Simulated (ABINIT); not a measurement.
## Excitons of KI (Fm-3m): kernels and approximations

Aim: follow the lowest exciton of KI (Fm-3m) as the mesh is refined.

Calculated with ABINIT 10.8.3; PBE and many-body steps on it, plane waves.

## 1. The starting structure

It takes space group Fm-3m (No. 225, cubic). Conventional cell: a = 7.066 Å, b = 7.066 Å, c = 7.066 Å, α = 90.00°, β = 90.00°, γ = 90.00°. K has 6 I at 3.53 Å nearest. I has 6 K at 3.53 Å nearest. Farther neighbours and most contacts between anions are not listed.

The cell and positions come from the Crystallography Open Database and are kept as given unless a step says otherwise. Spin-orbit coupling is left out unless a step names it.

## 2. Empty states on the mesh, 4×4×4 mesh, 270 bands

This step: ABINIT 10.8.3; DFT, PBE, plane waves, norm-conserving pseudopotentials.

The sums over transitions need many empty states on a uniform mesh; this step solves for them.

File run.abi:

```
acell 3*1.0 Angstrom
rprim 
  0.000000000000 3.532775000000 3.532775000000
  3.532775000000 0.000000000000 3.532775000000
  3.532775000000 3.532775000000 -0.000000000000
ntypat 2
znucl 19 53
natom 2
typat 1 2
xred 
  0.000000000000 0.000000000000 0.000000000000
  0.500000000000 0.500000000000 0.500000000000
pp_dirpath "pseudos"
pseudos "K.upf, I.upf"
ecut 33
ngkpt 4 4 4
nshiftk 1
shiftk 0 0 0
kptopt 1
chksymbreak 0
iscf -2
irdden 1
istwfk *1
nband 270
nbdbuf 24
tolwfr 1e-09
nstep 60
prtvol 0
indata_prefix "in"
outdata_prefix "out"
tmpdata_prefix "tmp"
```

Launch:

```sh
OMP_NUM_THREADS=1 mpirun -n 4 abinit run.abi > log
```

Numbers of over 12 decimals in the logs are rounded to 6 here.

The log of the run:

```text
.Version 10.8.3 of ABINIT. v10.8.2 released Aug 2026.

 Symmetries : space group Fm -3 m (#225); Bravais cF (face-center cubic)
[... echo of the input left out ...]
== DATASET  1 ==================================================================
-   mpi_nproc: 4, omp_nthreads: 1 (-1 if OMP is not activated)

--- !DatasetInfo
iteration_state: {dtset: 1, }
dimensions: {natom: 2, nkpt: 8, mband: 270, nsppol: 1, nspinor: 1, nspden: 1, mpw: 5434, }
cutoff_energies: {ecut:  33.0, pawecutdg:  -1.0, }
[...]
3.87144    3.87144    3.87838    3.87838    3.88096    3.88096    3.88096    3.95247
   3.95247    3.95247    4.02825    4.02825    4.03277    4.03278    4.03279    4.09704
   4.09765    4.09873    4.10347    4.10359    4.10368    4.10728
 prteigrs : prtvol=0 or 1, do not print more k-points.

== END DATASET(S) ==============================================================
================================================================================

 -outvars: echo values of variables after computation  --------
            nband         270
             nkpt           8
          spgroup         225
 [... the other variables as echoed above ...]

 Calculation completed.
```

Run time: 3.6 min. Hardware: 4 MPI ranks of Arm Neoverse N1, shared host; peak memory 0.54 GiB.

Numbers from this step:

| Item | Value |
| --- | --- |
| gap | 3.962 eV |
| k of the valence top | 0, 0, 0 |
| k of the conduction bottom | 0, 0, 0 |
| least direct gap | 3.962 eV |
| k points computed | 8 |
| lowest point of the top converged band, above the valence top | 104.8223 eV |

On this mesh the gap is 3.962 eV.

The density comes from a self-consistent run that is not shown.

## 3. Screening, 4×4×4 mesh, 246 bands, screening to 179.6 eV

The RPA dielectric matrix is built and inverted for each q.

This step: RPA screening on PBE, plane waves, norm-conserving pseudopotentials.

run.abi, as its differences from that of step 2:

```diff
@@ -20,10 +20,11 @@
 chksymbreak 0
-iscf -2
-irdden 1
 istwfk *1
-nband 270
-nbdbuf 24
-tolwfr 1e-09
-nstep 60
-prtvol 0
+occopt 1
+irdwfk 1
+optdriver 3
+nband 246
+ecuteps 6.6
+inclvkb 2
+awtr 1
+symchi 1
 indata_prefix "in"
```

The log of the run:

```text
.Version 10.8.3 of ABINIT. v10.8.2 released Aug 2026.

 Symmetries : space group Fm -3 m (#225); Bravais cF (face-center cubic)
[... echo of the input left out ...]
== DATASET  1 ==================================================================
-   mpi_nproc: 4, omp_nthreads: 1 (-1 if OMP is not activated)

--- !DatasetInfo
iteration_state: {dtset: 1, }
dimensions: {natom: 2, nkpt: 8, mband: 246, nsppol: 1, nspinor: 1, nspden: 1, mpw: 5434, }
cutoff_energies: {ecut:  33.0, pawecutdg:  -1.0, }
[...]
--------------------------------------------------------------------------------
[... chi0 elements left out ...]
 For q-point:  0.000010 0.000020 0.000030
  dielectric constant =   2.6562
  dielectric constant without local fields =   3.2759

  Average fulfillment of the sum rule on Im[epsilon] for q-point    1 :     88.39  [%]
[... wings left out ...]
  q-point number  2        q = ( 0.250000, 0.000000, 0.000000) [r.l.u.]
--------------------------------------------------------------------------------
[... chi0 elements left out ...]
  Average fulfillment of the sum rule on Im[epsilon] for q-point    2 :     93.30  [%]

 [... 6 further q-points ...]
```

Elapsed: 3.7 min, on 4 MPI ranks; peak memory 2.2 GiB; 15 min of CPU time.

This step gave:

| Property | Result |
| --- | --- |
| ε∞ with local fields, on this mesh, along the program's q direction | 2.656 |
| the same without local fields | 3.276 |
| plasma frequency | 15.82 eV |
| plane waves in the screening matrix | 531 |

Local fields lower ε∞ by 19 %.

## 4. Self-energy, 4×4×4 mesh, 246 bands, screening to 179.6 eV

The self-energy is evaluated for the states that the input lists, and the levels follow from it, in one-shot runs by the linearised quasiparticle equation.

This step: G0W0 on PBE, plane waves, norm-conserving pseudopotentials.

run.abi, as its differences from that of step 3:

```diff
@@ -23,8 +23,15 @@
 irdwfk 1
-optdriver 3
+optdriver 4
 nband 246
+gwcalctyp 0
+ecutsigx 33
+symsigma 1
+nkptgw 1
+kptgw 
+  0.0000000000 0.0000000000 0.0000000000
+bdgw 
+  6 12
 ecuteps 6.6
-inclvkb 2
-awtr 1
-symchi 1
+irdscr 1
+ppmodel 1
 indata_prefix "in"
```

The log of the run:

```text
.Version 10.8.3 of ABINIT. v10.8.2 released Aug 2026.

 Symmetries : space group Fm -3 m (#225); Bravais cF (face-center cubic)
[... echo of the input left out ...]
== DATASET  1 ==================================================================
-   mpi_nproc: 4, omp_nthreads: 1 (-1 if OMP is not activated)

--- !DatasetInfo
iteration_state: {dtset: 1, }
dimensions: {natom: 2, nkpt: 8, mband: 246, nsppol: 1, nspinor: 1, nspden: 1, mpw: 5434, }
cutoff_energies: {ecut:  33.0, pawecutdg:  -1.0, }
[...]
10   6.624  -7.766  -3.475  -3.056   0.843  -0.186  -6.725   1.041   7.664
       11   6.624  -7.766  -3.475  -3.056   0.843  -0.186  -6.725   1.041   7.664
       12   6.624  -7.766  -3.475  -3.056   0.843  -0.186  -6.725   1.041   7.664

== END DATASET(S) ==============================================================
================================================================================

 -outvars: echo values of variables after computation  --------
           etotal      0.0000000000E+00
            nband         246
             nkpt           8
          spgroup         225
 [... the other variables as echoed above ...]

 Calculation completed.
```

It took 83 s on 4 MPI ranks; peak memory 2.6 GiB.

Numbers from this step:

```
G0W0 gap on the points computed              : 6.064 eV
starting gap on the mesh                     : 3.962 eV
k of the valence top                         : 0, 0, 0
k of the conduction bottom                   : 0, 0, 0
least direct G0W0 gap on the computed points : 6.064 eV
```

The gap on the mesh goes from 3.96 eV to 6.06 eV, a correction of +2.10 eV.

The gap opens by 2.102 eV; the next steps shift the empty bands rigidly by 2.102 eV.

## 5. Excitons

Light makes an electron and a hole together. The Bethe-Salpeter equation adds their screened attraction and their exchange, in a window of bands around the gap.

This step: Bethe-Salpeter equation on PBE with a scissors shift, plane waves, norm-conserving pseudopotentials.

run.abi, as its differences from that of step 4:

```diff
@@ -23,15 +23,17 @@
 irdwfk 1
-optdriver 4
-nband 246
-gwcalctyp 0
-ecutsigx 33
-symsigma 1
-nkptgw 1
-kptgw 
-  0.0000000000 0.0000000000 0.0000000000
-bdgw 
-  6 12
-ecuteps 6.6
+optdriver 99
+bs_calctype 1
+mbpt_sciss 2.102 eV
+bs_loband 6
+nband 14
+bs_exchange_term 1
+bs_coulomb_term 11
+bs_coupling 0
+bs_algorithm 1
+bs_freq_mesh 0 12 0.1 eV
+zcut 0.15 eV
+ecuteps 4
+ecutwfn 16.5
+inclvkb 2
 irdscr 1
-ppmodel 1
 indata_prefix "in"
```

The log of the run:

```text
.Version 10.8.3 of ABINIT. v10.8.2 released Aug 2026.

 Symmetries : space group Fm -3 m (#225); Bravais cF (face-center cubic)
[... echo of the input left out ...]
== DATASET  1 ==================================================================
-   mpi_nproc: 4, omp_nthreads: 1 (-1 if OMP is not activated)

--- !DatasetInfo
iteration_state: {dtset: 1, }
dimensions: {natom: 2, nkpt: 8, mband: 14, nsppol: 1, nspinor: 1, nspden: 1, mpw: 1924, }
cutoff_energies: {ecut:  16.5, pawecutdg:  -1.0, }
electrons: {nelect:   1.60000000E+01, charge:   0.00000000E+00, occopt:   1.00000000E+00, tsmear:   1.00000000E-02, }

 Exciton: Calculation of dielectric properties by solving the Bethe-Salpeter equation
 in frequency domain and reciprocal space on a transitions basis set.
 Based on a program developed by L. Reining, V. Olevano, F. Sottile,
 S. Albrecht, and G. Onida. Incorporated in ABINIT by M. Giantomassi.

.Using double precision arithmetic ; gwpc =  8

[... cell and pseudopotentials left out ...]
--------------------------------------------------------------------------------

 ==== K-mesh for the wavefunctions ====
 Number of points in the irreducible wedge :     8
[... list of points left out ...]
 Together with 48 symmetry operations and time-reversal symmetry
 yields    64 points in the full Brillouin Zone.

 ==== Q-mesh for the screening function ====
 Number of points in the irreducible wedge :     8
[... list of points left out ...]
 Together with 48 symmetry operations and time-reversal symmetry
 yields    64 points in the full Brillouin Zone.

 vcoul_init : cutoff-mode = AUXILIARY_FUNCTION
 q-points for optical limit:   1
     1)      0.000010    0.000020    0.000030
 setmesh: FFT mesh size selected  =    25x   25x   25
          total number of points  =        15625

 ==== Fundamental parameters for the solution of the Bethe-Salpeter equation: ====
 Algorithm: Direct diagonalization.
 Dimension of the v, W matrices,  npweps  = 259
 Cutoff for the wavefunctions,    npwwfn  = 1917
 Number of k-points in the IBZ,   nkibz   = 8
 Highest empty band included,     nband   = 14
 === Spin UP ===
 Number of resonant transitions          1152
 Lowest occupied state                   6
 Highest occupied state                  8
 Lowest unoccupied state                 9
 Highest unoccupied state                14
 Minimum frequency [eV]           Emin    =   0.00
 Maximum frequency [eV]           Emax    =  12.00
 Frequency step [eV]              dE      =   0.10
 Lorentzian broadening [eV]       eta     =   0.15
 RPA L0 with KS energies and KS wavefunctions
 Scissors operator energy [eV] =          2.10
 Local fields effects (v term) included
 Excitonic effects (W term) included
 Full W_GG' included
 W is read from an external SCR file
 Resonant-only calculation (Hermitian case)

 Calculating epsilon_Macro(q-->0,w), along the following directions:
 q = (  1.226886  0.000000  0.000000) [r.l.u.]
 q = (  0.000000  1.226886  0.000000) [r.l.u.]
 q = (  0.000000  0.000000  1.226886) [r.l.u.]
 q = (  0.000000  1.062515  1.062515) [r.l.u.]
 q = (  1.062515  0.000000  1.062515) [r.l.u.]
 q = (  1.062515  1.062515  0.000000) [r.l.u.]
 Number of electrons calculated from density =   15.9979; Expected =   16.0000
 average of density, n =  0.026884
 r_s =    2.0708
 omega_plasma =   15.8161 [eV]

. Writing resonant excitonic Hamiltonian on file out_BSR; file size=   0.01 [Gb].
 Direct diagonalization of the resonant excitonic Hamiltonian, Matrix size= 1152
. Using LAPACK sequential version.
 Excitonic eigenvalues in eV up to n=   32
   5.14041   5.14253   5.14293   6.08482   6.09810   6.10140   6.34139   6.37383
   6.38495   6.45317   6.45548   6.45571   6.46921   6.47136   6.47404   6.47996
   6.48958   6.52362   6.52440   6.52592   6.53745   6.53906   6.56191   6.56565
   6.56865   6.72813   6.73044   6.73603   6.73746   6.74510   6.74647   6.75662

 First excitonic eigenvalue=    5.14 [eV]
 Last  excitonic eigenvalue=   11.87 [eV]

 GW  direct gap       6.06  0.00 [eV]
 EXC direct gap       5.14  0.00 [eV]
 EXC binding energy   0.92  0.00 [eV]

 Excitonic eigenvalues up to the GW energy gap [eV]
  1 (  5.14  0.00)
  2 (  5.14  0.00)
  3 (  5.14  0.00)

 Macroscopic dielectric function:
 omega [eV] <KS_RPA_nlf>  <GW_RPA_nlf>  <BSE>
   0.0000   2.8257   0.0000   2.3860   0.0000   2.6150   0.0000
   0.1000   2.8261   0.0013   2.3862   0.0006   2.6153   0.0010
   0.2000   2.8274   0.0027   2.3868   0.0011   2.6163   0.0019
   0.3000   2.8297   0.0040   2.3877   0.0017   2.6179   0.0029
   0.4000   2.8328   0.0054   2.3890   0.0022   2.6201   0.0039
   0.5000   2.8368   0.0068   2.3906   0.0028   2.6230   0.0049
   0.6000   2.8418   0.0082   2.3927   0.0033   2.6266   0.0059
   0.7000   2.8477   0.0096   2.3951   0.0039   2.6308   0.0069
   0.8000   2.8546   0.0111   2.3979   0.0045   2.6357   0.0079
   0.9000   2.8625   0.0126   2.4011   0.0051   2.6414   0.0090

 Writing KS-RPA macroscopic dielectric function without local fields to file: out_RPA_NLF_MDF
 Writing GW-RPA macroscopic dielectric function without local fields to file: out_GW_NLF_MDF
 Writing EXC Macroscopic dielectric function to file: out_EXC_MDF

== END DATASET(S) ==============================================================
================================================================================

 -outvars: echo values of variables after computation  --------
           etotal      0.0000000000E+00
            nband          14
             nkpt           8
          spgroup         225
 [... the other variables as echoed above ...]

 Calculation completed.
```

The job ended after 83 s (4 MPI ranks; peak memory 0.45 GiB).

Numbers from this step:

```
direct gap of the transition levels                            : 6.064 eV
transitions in the window                                      : 1152
first strong exciton (over a fiftieth of the strongest listed) : 5.140 eV
lowest state                                                   : 5.140 eV
binding of the lowest state below the direct gap               : 0.9236 eV
Coulomb term of one mesh cell                                  : 0.8647 eV
```

The binding is 1.1 times the screened Coulomb term of one mesh cell (0.86 eV), so it is not shown settled.

The lowest state lies at 5.140 eV, 0.924 eV under the direct gap.

Lines within 3 meV are set at the lowest of them, and the highest group, which the list may cut short, is left out. Lines of the exciton spectrum (strongest = 100):

| position (eV) | lines merged | oscillator strength, relative |
| --- | --- | --- |
| 5.140 | 3 | 100 |
| 6.085 | 1 | 72 |
| 6.098 | 1 | 67 |
| 6.101 | 1 | 66 |
| 6.341 | 1 | 0.2 |
| 6.374 | 1 | 1.1 |
| 6.385 | 1 | 1.5 |
| 6.453 | 3 | 0.1 |
| 6.469 | 3 | 0.1 |

The ε₂ has structure finer than the step of the table below, so its rows give means over 0.25 eV, whole bins alone (the curve runs from 0 to 11.9 eV). Peaks (eV: height): BSE 5.100: 3.43, 6.100: 7.46, 6.900: 3.37, 8.900: 4.52, 10.100: 4.54; no electron-hole interaction 8.100: 6.48, 9.400: 6.96, 10.700: 4.32; Kohn-Sham, no shift 6.000: 6.49, 7.300: 6.96, 8.600: 4.32.

Mean over the three Cartesian directions of q; broadening 0.15 eV; transition window only. Limits: finite bands, cutoff and mesh; no spin-orbit coupling; exciton not shown settled in the k mesh. Table of ε₂ by photon energy; means over each step:

| photon energy (eV) | BSE | no electron-hole interaction | Kohn-Sham, no shift |
| --- | --- | --- | --- |
| 0.25 | 0.00242 | 0.00140 | 0.00335 |
| 0.50 | 0.00486 | 0.00277 | 0.0068 |
| 0.75 | 0.00743 | 0.0042 | 0.0104 |
| 1.00 | 0.0101 | 0.00570 | 0.0142 |
| 1.25 | 0.0130 | 0.00722 | 0.0184 |
| 1.50 | 0.0162 | 0.00883 | 0.0231 |
| 1.75 | 0.0197 | 0.0106 | 0.0285 |
| 2.00 | 0.0237 | 0.0124 | 0.0348 |
| 2.25 | 0.0284 | 0.0145 | 0.0426 |
| 2.50 | 0.0339 | 0.0167 | 0.0525 |
| 2.75 | 0.0406 | 0.0193 | 0.0658 |
| 3.00 | 0.0490 | 0.0221 | 0.0856 |
| 3.25 | 0.0598 | 0.0253 | 0.119 |
| 3.50 | 0.0744 | 0.0291 | 0.199 |
| 3.75 | 0.0950 | 0.0336 | 0.519 |
| 4.00 | 0.127 | 0.0390 | 0.925 |
| 4.25 | 0.181 | 0.0456 | 0.471 |
| 4.50 | 0.297 | 0.0541 | 0.402 |
| 4.75 | 0.642 | 0.0654 | 0.618 |
| 5.00 | 2.14 | 0.0816 | 1.59 |
| 5.25 | 2.54 | 0.108 | 3.75 |
| 5.50 | 1.17 | 0.161 | 3.78 |
| 5.75 | 1.68 | 0.331 | 4.27 |
| 6.00 | 5.13 | 0.877 | 5.74 |
| 6.25 | 4.49 | 0.655 | 3.66 |
| 6.50 | 2.55 | 0.393 | 3.26 |
| 6.75 | 2.68 | 0.495 | 2.97 |
| 7.00 | 2.98 | 1.01 | 3.91 |
| 7.25 | 2.89 | 2.99 | 6.20 |
| 7.50 | 1.96 | 3.92 | 5.32 |
| 7.75 | 1.68 | 3.85 | 5.28 |
| 8.00 | 2.09 | 5.35 | 4.51 |
| 8.25 | 2.77 | 4.73 | 3.46 |
| 8.50 | 3.83 | 3.17 | 3.98 |
| 8.75 | 4.31 | 3.16 | 3.76 |
| 9.00 | 4.14 | 3.19 | 2.17 |
| 9.25 | 3.69 | 5.45 | 1.55 |
| 9.50 | 2.67 | 5.92 | 1.26 |
| 9.75 | 3.05 | 5.12 | 0.893 |
| 10.00 | 4.09 | 5.03 | 0.660 |
| 10.25 | 3.33 | 3.75 | 0.338 |
| 10.50 | 1.96 | 3.65 | 0.192 |
| 10.75 | 2.39 | 4.10 | 0.127 |
| 11.00 | 1.98 | 2.85 | 0.0963 |
| 11.25 | 1.25 | 1.63 | 0.0775 |
| 11.50 | 0.670 | 1.44 | 0.0645 |
| 11.75 | 0.302 | 1.03 | 0.0548 |

## 6. Triplet (no exchange term)

run.abi, as its differences from that of step 5:

```diff
@@ -27,4 +27,4 @@
 bs_loband 6
-nband 14
-bs_exchange_term 1
+nband 12
+bs_exchange_term 0
 bs_coulomb_term 11
@@ -32,3 +32,3 @@
 bs_algorithm 1
-bs_freq_mesh 0 12 0.1 eV
+bs_freq_mesh 0 10 0.1 eV
 zcut 0.15 eV
```

The log of the run:

```text
.Version 10.8.3 of ABINIT. v10.8.2 released Aug 2026.

 Symmetries : space group Fm -3 m (#225); Bravais cF (face-center cubic)
[... echo of the input left out ...]
== DATASET  1 ==================================================================
-   mpi_nproc: 4, omp_nthreads: 1 (-1 if OMP is not activated)

--- !DatasetInfo
iteration_state: {dtset: 1, }
dimensions: {natom: 2, nkpt: 8, mband: 12, nsppol: 1, nspinor: 1, nspden: 1, mpw: 1924, }
cutoff_energies: {ecut:  16.5, pawecutdg:  -1.0, }
electrons: {nelect:   1.60000000E+01, charge:   0.00000000E+00, occopt:   1.00000000E+00, tsmear:   1.00000000E-02, }

 Exciton: Calculation of dielectric properties by solving the Bethe-Salpeter equation
 in frequency domain and reciprocal space on a transitions basis set.
 Based on a program developed by L. Reining, V. Olevano, F. Sottile,
 S. Albrecht, and G. Onida. Incorporated in ABINIT by M. Giantomassi.

.Using double precision arithmetic ; gwpc =  8

[... cell and pseudopotentials left out ...]
--------------------------------------------------------------------------------

 ==== K-mesh for the wavefunctions ====
 Number of points in the irreducible wedge :     8
[... list of points left out ...]
 Together with 48 symmetry operations and time-reversal symmetry
 yields    64 points in the full Brillouin Zone.

 ==== Q-mesh for the screening function ====
 Number of points in the irreducible wedge :     8
[... list of points left out ...]
 Together with 48 symmetry operations and time-reversal symmetry
 yields    64 points in the full Brillouin Zone.

 vcoul_init : cutoff-mode = AUXILIARY_FUNCTION
 q-points for optical limit:   1
     1)      0.000010    0.000020    0.000030
 setmesh: FFT mesh size selected  =    25x   25x   25
[...]
average of density, n =  0.026884
 r_s =    2.0708
 omega_plasma =   15.8161 [eV]

. Writing resonant excitonic Hamiltonian on file out_BSR; file size=   0.00 [Gb].
 Direct diagonalization of the resonant excitonic Hamiltonian, Matrix size= 768
. Using LAPACK sequential version.
 Excitonic eigenvalues in eV up to n=   32
   5.10513   5.10933   5.10994   5.96398   5.99081   5.99408   6.28738   6.30683
   6.32799   6.35690   6.45421   6.45484   6.45518   6.45640   6.45916   6.46108
   6.46358   6.47856   6.48446   6.51404   6.51514   6.51734   6.55623   6.55907
   6.56193   6.69303   6.69832   6.72446   6.74132   6.74290   6.74553   6.75145

 First excitonic eigenvalue=    5.11 [eV]
 Last  excitonic eigenvalue=   10.97 [eV]

 GW  direct gap       6.06  0.00 [eV]
 EXC direct gap       5.11  0.00 [eV]
 EXC binding energy   0.96  0.00 [eV]

 Excitonic eigenvalues up to the GW energy gap [eV]
  1 (  5.11  0.00)
  2 (  5.11  0.00)
  3 (  5.11  0.00)
  4 (  5.96  0.00)
  5 (  5.99  0.00)
  6 (  5.99  0.00)

 Macroscopic dielectric function:
 omega [eV] <KS_RPA_nlf>  <GW_RPA_nlf>  <BSE>
   0.0000   2.6635   0.0000   2.2556   0.0000   2.6512   0.0000
   0.1000   2.6640   0.0013   2.2558   0.0005   2.6517   0.0012
   0.2000   2.6652   0.0025   2.2563   0.0010   2.6529   0.0024
[...]
0.8000   2.6910   0.0106   2.2667   0.0042   2.6774   0.0100
   0.9000   2.6985   0.0120   2.2697   0.0048   2.6845   0.0114

 Writing KS-RPA macroscopic dielectric function without local fields to file: out_RPA_NLF_MDF
 Writing GW-RPA macroscopic dielectric function without local fields to file: out_GW_NLF_MDF
 Writing EXC Macroscopic dielectric function to file: out_EXC_MDF

== END DATASET(S) ==============================================================
================================================================================

 -outvars: echo values of variables after computation  --------
           etotal      0.0000000000E+00
            nband          12
             nkpt           8
          spgroup         225
 [... the other variables as echoed above ...]

 Calculation completed.
```

The job ended after 38 s (4 MPI ranks; peak memory 0.42 GiB).

The lowest triplet lies at 5.105 eV; without spin-orbit coupling triplets are dark, so no spectrum is read.

(Part 1 of 3 ends here.)

[Paths, hosts, dates, memory and timing lines, banners, echoed tables and standing remarks are left out of the program output.]

[Logs are printed without paths, hosts, clocks, repeated set-up lines and the standing remarks that a program may print on its own settings, such as how far it seeks lower states.]

[Runs of the session that timed out or met a known fault of the program may be left out.]

[Hosts, paths, dates, database ids (printed as entryN), source tags and the programs' standing remarks are cut or masked in the printed files.]

[G0W0 gaps are taken among the corrected bands and points alone; a level outside them can change the order at an edge.]

[Where the unnamed code stands beside ABINIT at settings called matched, ABINIT's density can come from a denser mesh and the files from another edition; pairs whose starting gaps differed by over 0.03 eV were left out, so agreement reads better than it is.]
